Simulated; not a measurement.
Entries from a set of simulations; values are calculated unless marked as measured.

```xyz
2
Lattice="0.000 3.118 3.118 3.118 0.000 3.118 3.118 3.118 0.000" Properties=species:S:1:pos:R:3 pbc="T T T" subject="How SnTe (Fm-3m) expands on warming" method="DFT LDA, scalar-relativistic, plane waves, PAW; PAW set soft_1" program="unnamed code" settings_of_one_run="cutoff 487.2 eV, 12×12×12 k-mesh, Gaussian occupations, smearing width 0.01 eV, search for lower states off, highest temperature 800 K, 4×4×4 q-mesh, PAW set soft 1" cost="4 runs, 50 min in all on 8 threads of Arm Neoverse V1, shared host (the runs of this entry)" notes="The database entry behind the starting cell differs from later determinations by our own check (about 0.3 % short). The program’s warnings: thermal expansion settings." settings_of_these_figures="LDA, 487.2 eV, k 12×12×12, q 4×4×4" volume_expansion_coefficient_at_298_k="59.71 1e-6/K" c_p_at_298_k="25.56 J/mol-atom/K" entropy_at_298_k="50.74 J/mol-atom/K" isothermal_bulk_modulus_at_298_k="47.55 GPa" grueneisen_parameter_at_298_k="2.142" volume_at_298_k="30.86 Å³/atom" principal_linear_expansion_coefficients_at_298_k="19.9, 19.9, 19.9 1e-6/K"
Sn    0.000    0.000    0.000
Te    3.118    3.118    3.118
```

[Logs are printed without paths, hosts, clocks, repeated set-up lines and the standing remarks that a program may print on its own settings, such as how far it seeks lower states.]

[Hosts, paths, dates, database ids (printed as entryN), source tags and the programs' standing remarks are cut or masked in the printed files.]

[A step with changed settings may run another functional than the one named; its input shows which.]
